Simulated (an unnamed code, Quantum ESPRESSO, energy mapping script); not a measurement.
# MnSe: energy mapping under PBE+U (4 eV), QE, PseudoDojo

How strongly do the moments of MnSe couple under PBE+U (4 eV), QE, PseudoDojo? The plan is to run several orders and fit a Heisenberg model.

Main program and level: Quantum ESPRESSO 7.5; PBE with U = 4 eV on Mn d, ortho-atomic projectors; plane waves, U on orthogonalised atomic orbitals unless named otherwise, collinear spin, no spin–orbit coupling.

### 1. The structure

The structure is hexagonal, space group P6_3/mmc (No. 194). Conventional cell: a = 3.859 Å, b = 3.859 Å, c = 5.972 Å, α = 90.00°, β = 90.00°, γ = 120.00°. Nearest to Mn lie 6 Se at 2.68 Å and 2 Mn at 2.99 Å. Nearest to Se lie 6 Mn at 2.68 Å. Farther neighbours and most contacts between anions are not listed.

The cell comes from a database of computed structures, and need not be the one that the compound takes in experiment.

A Hubbard U penalises fractional filling of the shell. It raises the cost of virtual hops to the neighbours, so couplings that rest on such hops usually weaken. These runs use Quantum ESPRESSO.

### 2. Parallel start in cell A (4 atoms)

Each cell gets its own parallel run on the same mesh, so that most of the mesh error cancels in the differences.

The potential files are PseudoDojo's for PBE; pw.x takes the functional from them.

File pw.in:

```
&control
  calculation = 'scf'
  prefix = 'pw'
  outdir = './tmp/'
  pseudo_dir = './pseudo/'
  verbosity = 'low'
/
&system
  ibrav = 0
  nat = 4
  ntyp = 2
  ecutwfc = 84.0001
  ecutrho = 336
  nbnd = 49
  occupations = 'smearing'
  smearing = 'fd'
  degauss = 0.00367493
  nspin = 2
  starting_magnetization(1) = 0.3000
/
&electrons
  conv_thr = 1.0e-08
  electron_maxstep = 120
  mixing_beta = 0.3
  mixing_mode = 'plain'
/
ATOMIC_SPECIES
  Mn 54.9380 Mn.upf
  Se 78.9710 Se.upf
CELL_PARAMETERS angstrom
  3.85936980 0.00000000 0.00000000
  -1.92968490 3.34231229 0.00000000
  0.00000000 0.00000000 5.97241100
ATOMIC_POSITIONS crystal
  Mn 0.00000000 0.00000000 0.00000000
  Mn 0.00000000 0.00000000 0.50000000
  Se 0.66666667 0.33333333 0.25000000
  Se 0.33333333 0.66666667 0.75000000
K_POINTS automatic
  9 9 5 0 0 0
HUBBARD {ortho-atomic}
U Mn-3d 4
```

Started as:

```sh
OMP_NUM_THREADS=1 mpirun -n 8 pw.x -nk 8 -in pw.in > pw.out
```

Log:

```text
Program PWSCF v.7.5 starts
[...]
Message from routine set_cutoff:
     ecutrho < 4*ecutwfc, are you sure?
[...]
unit-cell volume          =     519.8879 (a.u.)^3
     number of atoms/cell      =            4
[...]
number of electrons       =        62.00
     number of Kohn-Sham states=           49
     kinetic-energy cutoff     =      84.0001  Ry
     charge density cutoff     =     336.0000  Ry
     scf convergence threshold =      1.0E-08
[...]
Exchange-correlation= PBE
[...]
Hubbard projectors: ortho-atomic
     Hubbard parameters of DFT+U (Dudarev formulation) in eV:
[...]
atomic species   magnetization
[...]
24 Sym. Ops., with inversion, found (12 have fractional translation)
[...]
number of k points=    36  Fermi-Dirac smearing, width (Ry)=  0.0037
[...]
Number of occupied Hubbard levels =   10.0000
     Atomic wfc used for Hubbard projectors are orthogonalized
[...]
iteration #  1     ecut=    84.00 Ry     beta= 0.30
[...]
Number of occupied Hubbard levels =   10.5299
[...]
total energy              =    -920.57309808 Ry
     estimated scf accuracy    <       0.12841029 Ry
     total magnetization       =    10.00 Bohr mag/cell
     absolute magnetization    =    10.00 Bohr mag/cell
     iteration #  2     ecut=    84.00 Ry     beta= 0.30
[...]
total energy              =    -920.59747321 Ry
     estimated scf accuracy    <       0.05149692 Ry
     total magnetization       =    10.00 Bohr mag/cell
     absolute magnetization    =    10.00 Bohr mag/cell
     iteration #  3     ecut=    84.00 Ry     beta= 0.30
[...]
total energy              =    -920.60477962 Ry
     estimated scf accuracy    <       0.00656762 Ry
     total magnetization       =    10.00 Bohr mag/cell
     absolute magnetization    =    10.00 Bohr mag/cell
     iteration #  4     ecut=    84.00 Ry     beta= 0.30
[...]
total energy              =    -920.60599337 Ry
     estimated scf accuracy    <       0.00156882 Ry
     total magnetization       =    10.00 Bohr mag/cell
     absolute magnetization    =    10.00 Bohr mag/cell
     iteration #  5     ecut=    84.00 Ry     beta= 0.30
[...]
total energy              =    -920.60621001 Ry
     estimated scf accuracy    <       0.00005544 Ry
     total magnetization       =    10.00 Bohr mag/cell
     absolute magnetization    =    10.00 Bohr mag/cell
     iteration #  6     ecut=    84.00 Ry     beta= 0.30
[...]
total energy              =    -920.60622974 Ry
     estimated scf accuracy    <       0.00001678 Ry
     total magnetization       =    10.00 Bohr mag/cell
     absolute magnetization    =    10.00 Bohr mag/cell
     iteration #  7     ecut=    84.00 Ry     beta= 0.30
[...]
total energy              =    -920.60623140 Ry
     estimated scf accuracy    <       0.00000200 Ry
     total magnetization       =    10.00 Bohr mag/cell
     absolute magnetization    =    10.00 Bohr mag/cell
     iteration #  8     ecut=    84.00 Ry     beta= 0.30
[...]
total energy              =    -920.60623166 Ry
     estimated scf accuracy    <       0.00000038 Ry
     total magnetization       =    10.00 Bohr mag/cell
     absolute magnetization    =    10.00 Bohr mag/cell
     iteration #  9     ecut=    84.00 Ry     beta= 0.30
[...]
total energy              =    -920.60623177 Ry
     estimated scf accuracy    <       0.00000002 Ry
     total magnetization       =    10.00 Bohr mag/cell
     absolute magnetization    =    10.00 Bohr mag/cell
     iteration # 10     ecut=    84.00 Ry     beta= 0.30
[...]
Magnetic moment per site  (integrated on atomic sphere of radius R)
     atom   1 (R=0.287)  charge= 13.3076  magn=  4.5163
     atom   2 (R=0.287)  charge= 13.3076  magn=  4.5163
     atom   3 (R=0.287)  charge= 14.3354  magn=  0.1152
     atom   4 (R=0.287)  charge= 14.3354  magn=  0.1152
     End of self-consistent calculation
     =================== HUBBARD OCCUPATIONS ===================
     ------------------------ ATOM    1 ------------------------
     Tr[ns(  1)] (up, down, total) =   4.97781  0.30221  5.28003
     Atomic magnetic moment for atom   1 =   4.67560
     SPIN  1
     eigenvalues:
       0.994  0.994  0.996  0.997  0.997
     eigenvectors (columns):
      -0.000 -0.000 -1.000 -0.000 -0.000
       0.739  0.164 -0.000 -0.500  0.421
      -0.164  0.739 -0.000  0.421  0.500
       0.141 -0.638 -0.000  0.487  0.579
      -0.638 -0.141 -0.000 -0.579  0.487
     occupation matrix ns (before diag.):
       0.996 -0.000 -0.000 -0.000 -0.000
      -0.000  0.995 -0.000  0.000  0.002
      -0.000 -0.000  0.995  0.002 -0.000
      -0.000  0.000  0.002  0.996  0.000
[...]
SPIN  2
     eigenvalues:
[...]
eigenvectors (columns):
[...]
occupation matrix ns (before diag.):
[...]
------------------------ ATOM    2 ------------------------
     Tr[ns(  2)] (up, down, total) =   4.97781  0.30221  5.28003
     Atomic magnetic moment for atom   2 =   4.67560
     SPIN  1
     eigenvalues:
[...]
eigenvectors (columns):
[...]
occupation matrix ns (before diag.):
[...]
SPIN  2
     eigenvalues:
[...]
eigenvectors (columns):
[...]
occupation matrix ns (before diag.):
       0.033 -0.000 -0.000 -0.000 -0.000
      -0.000  0.082 -0.000  0.000  0.043
      -0.000 -0.000  0.082  0.043  0.000
      -0.000  0.000  0.043  0.052  0.000
      -0.000  0.043  0.000  0.000  0.052
     Number of occupied Hubbard levels =   10.5601
 ------ SPIN UP ------------
          k = 0.0000 0.0000 0.0000 (  6825 PWs)   bands (ev):
   -70.2554 -70.2515 -39.2037 -39.1546 -39.1546 -39.1497 -39.1497 -39.1487
   -35.4541 -35.4541 -35.4533 -35.4533 -35.4339 -35.4339 -35.4323 -35.4323
   -35.4195 -35.4191  -2.4103  -0.9351   4.8162   5.3620   5.3620   5.4605
     6.0813   6.0813   6.2615   6.2615   6.7409   6.7409   8.1561  10.6484
    10.6484  11.2779  12.0400  12.0400  13.4039  14.3086  17.6817  17.6817
    20.4758  20.4758  20.6631  21.3063  21.3063  21.3665  21.6211  22.0686
    22.0686
          k = 0.0000 0.0000 0.1292 (  6777 PWs)   bands (ev):
   -70.2549 -70.2517 -39.1986 -39.1541 -39.1541 -39.1541 -39.1502 -39.1502
   -35.4540 -35.4540 -35.4534 -35.4534 -35.4337 -35.4337 -35.4324 -35.4324
   -35.4195 -35.4191  -2.3018  -1.1255   5.0837   5.4422   5.4422   5.5390
     6.1247   6.1247   6.1813   6.1813   6.6345   6.6345   8.0884  10.3480
[...]
22.7085
          k = 0.0000 0.0000 0.2585 (  6753 PWs)   bands (ev):
[...]
24.6627
          k = 0.0000 0.1283 0.0000 (  6787 PWs)   bands (ev):
[...]
23.5012
          k = 0.0000 0.1283 0.1292 (  6781 PWs)   bands (ev):
[...]
23.9729
          k = 0.0000 0.1283 0.2585 (  6773 PWs)   bands (ev):
[...]
24.8773
          k = 0.0000 0.2566 0.0000 (  6790 PWs)   bands (ev):
[...]
25.8135
          k = 0.0000 0.2566 0.1292 (  6769 PWs)   bands (ev):
[...]
25.5421
          k = 0.0000 0.2566 0.2585 (  6763 PWs)   bands (ev):
[...]
25.4839
          k = 0.0000 0.3849 0.0000 (  6742 PWs)   bands (ev):
[...]
26.5575
[...]
[... cut ...]
[...]
k = 0.2222 0.5132 0.1292 (  6762 PWs)   bands (ev):
[...]
27.4977
          k = 0.2222 0.5132 0.2585 (  6761 PWs)   bands (ev):
[...]
28.0173
          k = 0.3333 0.5774 0.0000 (  6744 PWs)   bands (ev):
[...]
26.7908
          k = 0.3333 0.5774 0.1292 (  6768 PWs)   bands (ev):
[...]
28.4919
          k = 0.3333 0.5774 0.2585 (  6750 PWs)   bands (ev):
[...]
-35.3961 -35.3960 -35.3816 -35.3816 -34.3481 -34.3279 -34.3057 -34.3057
   -34.3030 -34.3030  -0.6977  -0.6977   6.9517   7.2066   7.2066   7.5764
     9.6752   9.6752  14.3647  14.3647  14.3784  14.6284  14.8609  14.8609
    15.2355  15.2355  16.0384  16.0384  17.3272  17.5520  17.5520  18.5112
    20.4751  21.0378  21.0378  21.1397  23.6287  23.6287  26.1991  26.1991
    29.1454
     the Fermi energy is    12.4459 ev
!    total energy              =    -920.60623178 Ry
     estimated scf accuracy    <          2.6E-09 Ry
     smearing contrib. (-TS)   =      -0.00000773 Ry
     internal energy E=F+TS    =    -920.60622405 Ry
     The total energy is F=E-TS. E is the sum of the following terms:
     one-electron contribution =    -472.16087793 Ry
     hartree contribution      =     257.26866655 Ry
     xc contribution           =    -170.62034816 Ry
     ewald contribution        =    -535.18089862 Ry
     Hubbard energy            =       0.08723410 Ry
     total magnetization       =    10.00 Bohr mag/cell
     absolute magnetization    =    10.00 Bohr mag/cell
     convergence has been achieved in  10 iterations
=------------------------------------------------------------------------------=
   JOB DONE.
=------------------------------------------------------------------------------=
```

Elapsed: 71 s, on 8 MPI ranks of Arm Neoverse V1, shared host; peak memory 1.4 GiB.

Spin moment in the sphere by atom:

```
atom  spin moment in the sphere (μB)
 Mn1                            4.52
 Mn2                            4.52
 Se3                            0.12
 Se4                            0.12
```

The run ends ferromagnetic.

### 3. Compensated +− start in cell A (4 atoms)

This order reverses 2 of the 2 neighbours at 2.99 Å, counted for an average magnetic atom.

Edit pw.in of step 2 so:

```diff
@@ -10,6 +10,6 @@
   nat = 4
-  ntyp = 2
+  ntyp = 3
   ecutwfc = 84.0001
   ecutrho = 336
-  nbnd = 49
+  nbnd = 44
   occupations = 'smearing'
@@ -19,2 +19,3 @@
   starting_magnetization(1) = 0.3000
+  starting_magnetization(2) = -0.3000
 /
@@ -27,3 +28,4 @@
 ATOMIC_SPECIES
-  Mn 54.9380 Mn.upf
+  Mn1 54.9380 Mn.upf
+  Mn2 54.9380 Mn.upf
   Se 78.9710 Se.upf
@@ -34,4 +36,4 @@
 ATOMIC_POSITIONS crystal
-  Mn 0.00000000 0.00000000 0.00000000
-  Mn 0.00000000 0.00000000 0.50000000
+  Mn1 0.00000000 0.00000000 0.00000000
+  Mn2 0.00000000 0.00000000 0.50000000
   Se 0.66666667 0.33333333 0.25000000
@@ -41,2 +43,3 @@
 HUBBARD {ortho-atomic}
-U Mn-3d 4
+U Mn1-3d 4
+U Mn2-3d 4
```

Log:

```text
[banner, memory and clock lines left out]
Program PWSCF v.7.5 starts
[...]
Message from routine set_cutoff:
     ecutrho < 4*ecutwfc, are you sure?
[...]
unit-cell volume          =     519.8879 (a.u.)^3
     number of atoms/cell      =            4
[...]
number of electrons       =        62.00
     number of Kohn-Sham states=           44
     kinetic-energy cutoff     =      84.0001  Ry
     charge density cutoff     =     336.0000  Ry
     scf convergence threshold =      1.0E-08
[...]
Exchange-correlation= PBE
[...]
Hubbard projectors: ortho-atomic
     Hubbard parameters of DFT+U (Dudarev formulation) in eV:
[...]
atomic species   magnetization
[...]
12 Sym. Ops., with inversion, found
[...]
number of k points=    50  Fermi-Dirac smearing, width (Ry)=  0.0037
[...]
Number of occupied Hubbard levels =   10.0000
     Atomic wfc used for Hubbard projectors are orthogonalized
[...]
iteration #  1     ecut=    84.00 Ry     beta= 0.30
[...]
Number of occupied Hubbard levels =   10.6194
[...]
total energy              =    -920.59351922 Ry
     estimated scf accuracy    <       0.12301301 Ry
     total magnetization       =    -0.00 Bohr mag/cell
     absolute magnetization    =     9.35 Bohr mag/cell
     iteration #  2     ecut=    84.00 Ry     beta= 0.30
[...]
total energy              =    -920.61731813 Ry
     estimated scf accuracy    <       0.05083134 Ry
     total magnetization       =    -0.00 Bohr mag/cell
     absolute magnetization    =     9.28 Bohr mag/cell
     iteration #  3     ecut=    84.00 Ry     beta= 0.30
[...]
total energy              =    -920.62459190 Ry
     estimated scf accuracy    <       0.00776024 Ry
     total magnetization       =     0.00 Bohr mag/cell
     absolute magnetization    =     9.32 Bohr mag/cell
[...]
total energy              =    -920.62633666 Ry
[...]
iteration # 10     ecut=    84.00 Ry     beta= 0.30
[...]
total energy              =    -920.62633668 Ry
     estimated scf accuracy    <       0.00000001 Ry
     total magnetization       =     0.00 Bohr mag/cell
     absolute magnetization    =     9.37 Bohr mag/cell
     iteration # 11     ecut=    84.00 Ry     beta= 0.30
[...]
Magnetic moment per site  (integrated on atomic sphere of radius R)
     atom   1 (R=0.287)  charge= 13.3208  magn=  4.4161
     atom   2 (R=0.287)  charge= 13.3208  magn= -4.4161
     atom   3 (R=0.287)  charge= 14.3227  magn=  0.0000
     atom   4 (R=0.287)  charge= 14.3227  magn=  0.0000
     End of self-consistent calculation
     =================== HUBBARD OCCUPATIONS ===================
     ------------------------ ATOM    1 ------------------------
     Tr[ns(  1)] (up, down, total) =   4.96716  0.36555  5.33271
     Atomic magnetic moment for atom   1 =   4.60161
     SPIN  1
     eigenvalues:
       0.990  0.992  0.992  0.997  0.997
     eigenvectors (columns):
      -1.000  0.000 -0.000 -0.000  0.000
      -0.000  0.721 -0.176 -0.504 -0.442
[...]
occupation matrix ns (before diag.):
[...]
SPIN  2
     eigenvalues:
[...]
eigenvectors (columns):
[...]
occupation matrix ns (before diag.):
[...]
------------------------ ATOM    2 ------------------------
     Tr[ns(  2)] (up, down, total) =   0.36555  4.96716  5.33271
     Atomic magnetic moment for atom   2 =  -4.60161
     SPIN  1
     eigenvalues:
[...]
eigenvectors (columns):
[...]
occupation matrix ns (before diag.):
[...]
SPIN  2
     eigenvalues:
[...]
eigenvectors (columns):
[...]
occupation matrix ns (before diag.):
[...]
-0.000  0.000 -0.002  0.994  0.000
      -0.000 -0.002 -0.000  0.000  0.994
     Number of occupied Hubbard levels =   10.6654
     Number of k-points >= 100: set verbosity='high' to print the bands.
     the Fermi energy is    12.4646 ev
!    total energy              =    -920.62633669 Ry
     estimated scf accuracy    <          1.7E-09 Ry
     smearing contrib. (-TS)   =      -0.00000000 Ry
     internal energy E=F+TS    =    -920.62633669 Ry
     The total energy is F=E-TS. E is the sum of the following terms:
     one-electron contribution =    -472.23481178 Ry
     hartree contribution      =     257.26660447 Ry
     xc contribution           =    -170.58274368 Ry
     ewald contribution        =    -535.18089862 Ry
     Hubbard energy            =       0.10551293 Ry
     total magnetization       =     0.00 Bohr mag/cell
     absolute magnetization    =     9.37 Bohr mag/cell
     convergence has been achieved in  11 iterations
```

Run time: 1.7 min. Hardware: 8 MPI ranks; peak memory 1.5 GiB.

Spin moment in the sphere by atom:

```
atom  spin moment in the sphere (μB)
 Mn1                            4.42
 Mn2                           -4.42
 Se3                            0.00
 Se4                            0.00
```

The run ends antiferromagnetic, 136.80 meV a magnetic atom below the parallel order of its cell.

### 4. Order 3: parallel, cell B of 8 atoms

A new cell needs its own zero of energy.

File pw.in:

```
&control
  calculation = 'scf'
  prefix = 'pw'
  outdir = './tmp/'
  pseudo_dir = './pseudo/'
  verbosity = 'low'
/
&system
  ibrav = 0
  nat = 8
  ntyp = 2
  ecutwfc = 84.0001
  ecutrho = 336
  nbnd = 93
  occupations = 'smearing'
  smearing = 'fd'
  degauss = 0.00367493
  nspin = 2
  starting_magnetization(1) = 0.3000
/
&electrons
  conv_thr = 2.0e-08
  electron_maxstep = 120
  mixing_beta = 0.3
  mixing_mode = 'plain'
/
ATOMIC_SPECIES
  Mn 54.9380 Mn.upf
  Se 78.9710 Se.upf
CELL_PARAMETERS angstrom
  -3.85936980 0.00000000 0.00000000
  0.00000000 0.00000000 -5.97241100
  0.00000000 -6.68462458 0.00000000
ATOMIC_POSITIONS crystal
  Mn 0.50000000 0.00000000 0.50000000
  Mn 0.00000000 0.00000000 0.00000000
  Mn 0.50000000 0.50000000 0.50000000
  Mn 0.00000000 0.50000000 0.00000000
  Se 0.00000000 0.75000000 0.33333333
  Se 0.50000000 0.75000000 0.83333333
  Se 0.50000000 0.25000000 0.16666667
  Se 0.00000000 0.25000000 0.66666667
K_POINTS automatic
  8 5 5 0 0 0
HUBBARD {ortho-atomic}
U Mn-3d 4
```

Log:

```text
Program PWSCF v.7.5 starts
[...]
Message from routine set_cutoff:
     ecutrho < 4*ecutwfc, are you sure?
[...]
unit-cell volume          =    1039.7758 (a.u.)^3
     number of atoms/cell      =            8
[...]
number of electrons       =       124.00
     number of Kohn-Sham states=           93
     kinetic-energy cutoff     =      84.0001  Ry
     charge density cutoff     =     336.0000  Ry
[...]
total energy              =   -1841.20953986 Ry
     estimated scf accuracy    <       0.01313150 Ry
     total magnetization       =    20.00 Bohr mag/cell
     absolute magnetization    =    20.00 Bohr mag/cell
     iteration #  4     ecut=    84.00 Ry     beta= 0.30
[...]
total energy              =   -1841.21196648 Ry
     estimated scf accuracy    <       0.00317363 Ry
     total magnetization       =    20.00 Bohr mag/cell
     absolute magnetization    =    20.00 Bohr mag/cell
     iteration #  5     ecut=    84.00 Ry     beta= 0.30
```

Wall time 5.3 min (8 MPI ranks); peak memory 4.9 GiB.

The run was stopped unfinished when the time set aside for it ran out, so what it printed is not taken as a result.

### 5. From energies to couplings

Each energy difference is a sum of couplings weighted by the pairs that the order reverses. A few near shells are fitted to the differences by least squares. Energies are those extrapolated to zero occupation width, not the free energies F.

The orders side by side; each is measured from the parallel order in the same cell and on the same mesh:

```
                   order  atoms  energy (meV a magnetic atom)  moments (μB)  moments kept as typed  opposed neighbours at 2.99 Å
      parallel in cell A      4                          0.00          4.52                    yes                             0
compensated +− in cell A      4                       -136.80          4.42                    yes                             2
```

Couplings from the energies, with E = −Σ J e·e over ordered pairs:

```
 pair  distance (Å)  neighbours  J (meV)
Mn–Mn          2.99           2    -34.2
```

These orders cannot tell some unfitted shells from fitted ones: the value at 2.99 Å holds J(2.99) + 6 J(4.88); other unfitted shells add to the values wholly or in part. No temperature is drawn.

Limits of this fit: one energy difference fixes this value, which holds the part of every shell that the order reverses; 1 of the orders did not finish or lost their signs.

### 6. Summary of results

| Property | Result |
| --- | --- |
| lowest order tried | compensated +− in cell A |
| largest fitted value (a combination of shells), Mn–Mn at 2.99 Å | -34.2 meV |

**Reading.** Of the orders tried, MnSe prefers the order “compensated +− in cell A” under PBE+U (4 eV), QE, PseudoDojo, with 2 of 2 neighbours at 2.99 Å opposed. Orders that were not tried, spirals among them, may lie lower. The largest fitted value is -34 meV, at 2.99 Å. It is a combination of shells that these orders cannot split, so neither its size nor its sign can be laid on that pair alone. The orders also reverse pairs at 4.88 Å, which are not fitted, so the fitted values hold their part too. No fitted order reverses the pairs at 3.86 and 5.97 Å, so their coupling is unknown and is set to zero in the model. 1 energy difference fixes 1 coupling with none to spare, so the fit tests nothing. In the fitted orders moments change by up to 2.2 % against the parallel run of the same cell, so their size stays put. With a near shell that the orders cannot separate, no temperature is given.

1 further run of the session is left out of this account and of its counts and ranges: runs hit by known faults of a program or its files, repeats, responses too ill-conditioned to give a U, cells squeezed past sense, harmless faults, or fits whose shells could not be counted again from the structure.

[Logs and program files are shortened in this print: banners, set-up blocks, solver, clock and traceback lines can be left out without a mark of their own.]

[Logs are printed without paths, hosts, clocks, repeated set-up lines and the standing remarks that a program may print on its own settings, such as how far it seeks lower states.]

[Hosts, paths, dates, database ids (printed as entryN), source tags and the programs' standing remarks are cut or masked in the printed files.]

[Where a cell is said to come from a database of computed structures, the database is the Materials Project.]
